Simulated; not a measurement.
# Na_Mg (0) in a 42-atom cell of Na2MgCl4 (Pbam), part 2 of 3

Wanted: the geometry of Na_Mg at charge 0 in Na2MgCl4 (Pbam), and the states that it brings. We take a cell of 42 host atoms with 1 Mg taken out and 1 Na put in.

Plane-wave PAW DFT, PBEsol; relaxation and single points of a defect supercell.

So far: The structure; Relaxation, PBEsol.

### 3. Levels and charges at this geometry

Level of this step: plane-wave PAW DFT, PBEsol; single point of a neutral defect supercell on the structure relaxed with PBEsol.

This run also reports how far each state near the gap is spread, and the spin density at the nuclei.

Input file q0_M1.point/input.yaml:

```yaml
crystal:
  checkpoint: "../q0_M1.relax.run"
  host: checkpoint
basis:
  ecutwfc: 420
  xc_grid: 2
hamiltonian:
  xc: pbesol
kpoints:
  mp_grid: { grid: [1, 1, 1], shift: [0.25, 0.25, 0.25] }
magnetization:
  spin_polarized: true
  initial_magnetization: 1
  spin_locking: { lock_magnetization: hard }
scf:
  occupations: { method: fixed }
  max_iter: 60
output:
  forces: true
  eigenvalues: true
  charged_corrections:
    epsilon: [2.7, 2.76, 2.77]
    static_epsilon: [6.43, 8.7, 6.62]
    defect_position: [0.5, 0.5, 0.666667]
  eigenstates: { localisation: true }
  populations: true
  efg: {}
  band_densities: [{ bands: [v1, v1] }, { bands: [c1, c1] }]
  write_density: true
  write_potential: true
  volumetric_format: npy
checkpoint:
  read: "../q0_M1.relax.run"
  write: "../q0_M1.point.run"
  compress: false
  write_wavefunctions: false
  write_every: 100000
```

Run with:

```sh
> dft run input.yaml --threads 2 --pin off --max-ram 3768MiB --backend cpu --events-out ev --progress --plain --runs-dir out
```

Numbers of over 12 decimals in the logs are rounded to 6 here.

The program printed:

```text
[...]
crystal.checkpoint: the structure is that of <dir>, a `relax` run, at its step 5: its result, under pbesol at a charge of 0 e; 42 atoms read, 0 with a starting moment; crystal.structure_sha256 for this input is
[...]
Crystal: 42 atoms, lattice volume = 922.779 Å³
Basis set: ecut = 420 eV, 18023 PW (Γ), exchange–correlation on 96×160×160 points (8 copies of the dense FFT grid, shifted against one another)
Bands: 210, of which v1, the nominal top of the filled ones, is band 168 counted from 1 (167 counted from 0)
Symmetry: 1 space group operations
[...]
k-points: 1
[...]
Stability of the state it starts from, as read at its close in the collinear treatment: not read negative (Ritz values of 1 − χ₀K, real part plus size of imaginary part, from 1.0 to 1.2, by its mixing steps under no symmetry); [...]
Starting moments: Σ|m| = 1 μB on 42 of 42 sites; this step starts from the density that it was given
[...]
SCF iter   1: F=—  HF=-54279.646600 eV  |F-HF|=—  |Δ(HF+E_count)|=         —  Δρ=6.87e-7 (↑5.59e-7 ↓6.87e-7)  dr2=1.84e-8  dr2_m=2.82e-10  M=1.000 μB ∫|m|=1.059 μB  β_m=0.30  ethr=1.74e-11  ⟨swp⟩=3.5  Hψ=1031  notcnv=0
[...]
SCF iter   2: F=-54279.646600 eV  HF=-54279.646600 eV  |F-HF|=1.50e-8  |Δ(HF+E_count)|=   8.54e-9  Δρ=4.73e-7 (↑4.25e-7 ↓4.73e-7)  dr2=9.27e-9  dr2_m=9.80e-11  M=1.000 μB ∫|m|=1.059 μB  ethr=5.51e-12  ⟨swp⟩=6.0  Hψ=1828  notcnv=0
SCF 1 converged in 2 iterations: F = -54279.646600 eV  dr2 = 9.27e-9
[...]
SCF converged after 2 iterations
[...]
Magnetization: 1.0000 μB (168.0000 up, 167.0000 down)
Absolute magnetization: 1.0593 μB (∫|ρ↑−ρ↓|, with the PAW one-centre terms)
[...]
Per-site moments (μB) at R_I (Å): [(0.00015849, 1.142079), (0.000159507, 1.142303), (3.167398762778717e-5, 1.139881), [... 39 left out ...]
Free energy (F): -54279.646600 eV
[...]
Internal energy: -54279.646600 eV  (E = F + TS)
E sigma→0 (E₀):  -54279.646600 eV
Fermi energy:    1.726054 (↑ 1.726054, ↓ 1.699347) eV
[...]
--- Forces (eV/Å), atoms counted from 1 ---
  atom   1  Na     0.00103528     0.00114244     0.00047675
  atom   2  Na    -0.00167816    -0.00246276     0.00088367
  [... 2 atoms left out ...]
  atom   5  Mg    -0.00161282    -0.00122935    -0.00136529
  [... 9 atoms left out ...]
  atom  15  Na    -0.00054370    -0.00105016     0.00019396
  [... 3 atoms left out ...]
  atom  19  Mg    -0.00153649    -0.00216707     0.00429541
  [... 7 atoms left out ...]
  atom  27  Cl    -0.00229865     0.00078397    -0.00297258
  atom  28  Cl     0.00046023     0.00236104     0.00007052
  [... 4 atoms left out ...]
  atom  33  Na     0.00284665     0.00067899    -0.00065539
  [... 3 atoms left out ...]
  atom  37  Cl    -0.00185067     0.00075310    -0.00040171
  atom  38  Cl    -0.00387972    -0.00257837    -0.00102573
  [... 2 atoms left out ...]
  atom  41  Cl    -0.00283774    -0.00176002     0.00043065
  atom  42  Cl    -0.00246230     0.00229533    -0.00021071
  max |Σ_I F_I| component: 5.41e-5 eV/Å
--- PAW observables at the nuclei: V_zz in 10²¹ V/m², potentials from the cell's mean, atoms counted from 1 ---
  [... 8 lines on atoms farther from the defect left out ...]
  atom   5  Mg V_zz =    -0.142993   η = 0.3911   by run symmetry: allowed
            electrostatic potential = -1097.444240 V   contact ρ = 7761.639150 e/Å³   contact ρ_s (e/Å³): all electrons -0.014864, valence -0.014308
  [... 18 lines on atoms farther from the defect left out ...]
  atom  15  Na V_zz =    -0.415375   η = 0.6393   by run symmetry: allowed
[...]
atom  19  Mg V_zz =    -0.142466   η = 0.3799   by run symmetry: allowed
[...]
atom  27  Cl V_zz =    -4.571496   η = 0.3381   by run symmetry: allowed
[...]
atom  28  Cl V_zz =    -4.182770   η = 0.3275   by run symmetry: allowed
[...]
atom  33  Na V_zz =    +0.208842   η = 0.8072   by run symmetry: allowed
[...]
atom  37  Cl V_zz =    +4.229727   η = 0.3837   by run symmetry: allowed
[...]
atom  38  Cl V_zz =    +4.129045   η = 0.3902   by run symmetry: allowed
[...]
atom  41  Cl V_zz =    -4.159708   η = 0.3499   by run symmetry: allowed
[...]
atom  42  Cl V_zz =    -4.587241   η = 0.3282   by run symmetry: allowed
[...]
--- Band table (eV) ---
[...]
--- Löwdin populations: 42 sites ---
  site symbol       q [e]    m [muB]
     0     Na      8.3086    -0.0004
     1     Na      8.3087    -0.0004
  [... 2 atoms left out ...]
     4     Mg      8.5016    -0.0009
  [... 9 atoms left out ...]
    14     Na      8.3074    -0.0011
  [... 3 atoms left out ...]
    18     Mg      8.5016    -0.0009
  [... 7 atoms left out ...]
    26     Cl      7.6154     0.0773
    27     Cl      7.6228     0.0663
  [... 4 atoms left out ...]
    32     Na      8.3279    -0.0016
  [... 3 atoms left out ...]
    36     Cl      7.5730     0.1319
    37     Cl      7.5746     0.1297
  [... 2 atoms left out ...]
    40     Cl      7.6235     0.0654
    41     Cl      7.6150     0.0778
  spilling = 0.003823 (of n_electrons = 335.000000)
--- Band densities, each state counted as filled ---
  window                                       electrons  max residual (eV)  cut levels
  bands: [v1, v1]                    1.000000 + 1.000000             8.1e-6           0
  bands: [c1, c1]                    1.000000 + 1.000000             4.0e-5           0
```

It took 33 s on 2 threads of Arm Neoverse V2, shared host; peak memory 1.9 GiB; 64 s of CPU time.

States next to the filling edge at the first k-point, on the run's own zero (eigenstates.tsv). The participation number counts the atoms that a state is spread over, of 42; bands count from 0.

```csv
spin,band,energy (eV),occupation,participation,largest share on,share
down,161,1.573,1.00,19.8,Cl27,0.10
down,162,1.601,1.00,11.6,Cl38,0.18
down,163,1.619,1.00,20.7,Cl12,0.08
down,164,1.657,1.00,17.6,Cl41,0.14
down,165,1.659,1.00,12.9,Cl42,0.14
down,166,1.699,1.00,19.2,Cl28,0.09
down,167,1.829,0.00,16.7,Cl37,0.12
down,168,7.560,0.00,38.7,Mg34,0.04
down,169,8.306,0.00,37.2,Cl27,0.04
down,170,8.391,0.00,35.0,Mg34,0.06
down,171,8.560,0.00,20.9,Mg20,0.10
up,162,1.538,1.00,22.3,Cl27,0.08
up,163,1.573,1.00,18.7,Cl12,0.11
up,164,1.595,1.00,20.9,Cl41,0.09
up,165,1.620,1.00,13.3,Cl28,0.15
up,166,1.647,1.00,21.6,Cl27,0.08
up,167,1.726,1.00,22.4,Cl38,0.08
up,168,7.552,0.00,38.7,Mg34,0.05
up,169,8.292,0.00,37.3,Cl27,0.04
up,170,8.383,0.00,35.2,Mg34,0.06
up,171,8.554,0.00,20.9,Mg20,0.10
up,172,8.740,0.00,33.4,Mg19,0.05
```

Under PBEsol at one point at (¼, ¼, ¼), the highest filled state is spin up, spread over 22 of 42 atoms, and the lowest empty one, 0.10 eV above it, is spin down, spread over 17 of 42 atoms.

Löwdin populations of the atoms near the centre, and their excess over far atoms of the same element, which can also hold differences between inequivalent host sites (the log counts sites from 0):

```csv
atom,distance from the centre (Å),electrons,excess
Na33,0.01,8.328,0.018
Cl38,2.69,7.575,-0.069
Cl37,2.69,7.573,-0.071
Cl28,2.73,7.623,-0.021
Cl27,2.73,7.615,-0.028
Cl41,2.74,7.624,-0.020
Cl42,2.75,7.615,-0.029
Mg19,3.80,8.502,-0.001
```

The largest moments in the atoms' spheres: Cl37 0.11, Cl38 0.11, Cl42 0.06, Cl27 0.06, Cl28 0.05, Cl41 0.05 μB.

Isotropic hyperfine couplings from the contact spin densities (Fermi contact term with core polarisation, no dipolar part), the largest:

```csv
atom,isotope,distance from the centre (Å),contact spin density (e/Å³),A (MHz)
Cl37,35Cl,2.69,0.0506,3.3
Cl38,35Cl,2.69,0.0497,3.2
Na33,23Na,0.01,-0.0163,-2.9
Cl42,35Cl,2.75,0.0241,1.6
Cl27,35Cl,2.73,0.0239,1.6
Na30,23Na,4.03,-0.00818,-1.4
Na16,23Na,4.03,-0.00816,-1.4
Na15,23Na,4.02,-0.00812,-1.4
Na29,23Na,4.04,-0.00809,-1.4
Cl28,35Cl,2.73,0.0193,1.3
```

Spin density in the ab plane at fractional z = 0.667, through the centre, with atoms of Na and Mg and Cl within 0.45 Å of it.

Ten even steps from '0' (0.000 e/Å³) to '9' (0.076 e/Å³), each cell a mean:
```
0000000000000000000
0000000000000000000
0000000000000000000
0000000000000002200
0000012200000001001
0000169610000000022
0000144221000000000
0000003983000000000
0000002541000000000
0000000000000000000
0000000000000000000
0000000000000000000
0000000000000000000
0000000000000000000
0000000000111000000
0000000001486100000
0000000001473110000
0110000000026841000
1210000000026620000
0002100000001100000
0011100000000000000
0000000000000000000
0000000000000000000
0000000000000000000
```
Columns run along a (6.9 Å), rows up along b (11.8 Å). Atoms in or near the plane, at fractional coordinates: Na at (0.50, 0.50), Mg at (0.00, 0.00), Cl at (0.12, 0.20), Cl at (0.88, 0.80), Cl at (0.64, 0.29), Cl at (0.36, 0.71).

Valence density in the ab plane at fractional z = 0.667, through the centre, with atoms of Na and Mg and Cl within 0.45 Å of it. It is the smooth field of the valence electrons, not physical close to the nuclei.

Ten steps, logarithmic in the rise over the least value, from '_' (0 e/Å³) to '@' (21 e/Å³), each cell a mean:
```
%%**..____________________________--##
::..____________________________....::
..__________________________..::----::
::..______________________..::========
--..______..::::....______..--==----==
::..____::--======::..____..::========
..____..::==--::==--..______..::::::::
______..::========--..________________
________..::----::..__________________
____________......____________________
________________--++==..______________
______________::##@@%%++______________
______________..**%%##==______________
________________..::::..______________
____________________..........________
__________________..::====--::..______
__......__________::====--==--::______
::------::..______::====--==--..____..
--==--====::______..::------::..____..
====--====::__________......________::
::======::..________________________..
..::::....____________________________
++--..____________________________..==
@@##::____________________________==%%
```
Columns run along a (6.9 Å), rows up along b (11.8 Å). Atoms in or near the plane, at fractional coordinates: Na at (0.50, 0.50), Mg at (0.00, 0.00), Cl at (0.12, 0.20), Cl at (0.88, 0.80), Cl at (0.64, 0.29), Cl at (0.36, 0.71).

Electrostatic potential energy in the ab plane at fractional z = 0.667, through the centre, with atoms of Na and Mg and Cl within 0.45 Å of it. With pseudopotentials it is smooth inside the atoms' cores, unlike the true potential.

Ten even steps from '0' (-50 eV) to '9' (9 eV), each cell a mean:
```
0378999999999999851
6789999999999999987
9999999999999998888
8999999999999985225
8999998899999972002
8999963358999985225
9999830027999999889
9999851137999999999
9999987789999999999
9999999999999999999
9999999975689999999
9999999820058999999
9999999841269999999
9999999988889999999
9999999999999999999
9999999999854689999
9999999998500169999
8756899999510169999
6101599999865799999
5101599999999999999
8545899999999999999
8889999999999999998
4689999999999999875
0168999999999999840
```
Columns run along a (6.9 Å; values clipped at the 3rd and 97th percentile), rows up along b (11.8 Å). Atoms in or near the plane, at fractional coordinates: Na at (0.50, 0.50), Mg at (0.00, 0.00), Cl at (0.12, 0.20), Cl at (0.88, 0.80), Cl at (0.64, 0.29), Cl at (0.36, 0.71).

(Part 2 of 3 ends here.)

[Logs are printed without paths, hosts, clocks, repeated set-up lines and the standing remarks that a program may print on its own settings, such as how far it seeks lower states.]

[Hosts, paths, dates, database ids (printed as entryN), source tags and the programs' standing remarks are cut or masked in the printed files.]

[A defect's name tells the site on which it was built; relaxed atoms can leave that site.]

[For some hosts the program warned that the k-mesh of the response run may be too coarse for force constants and the static dielectric constant; such warnings are not shown here.]
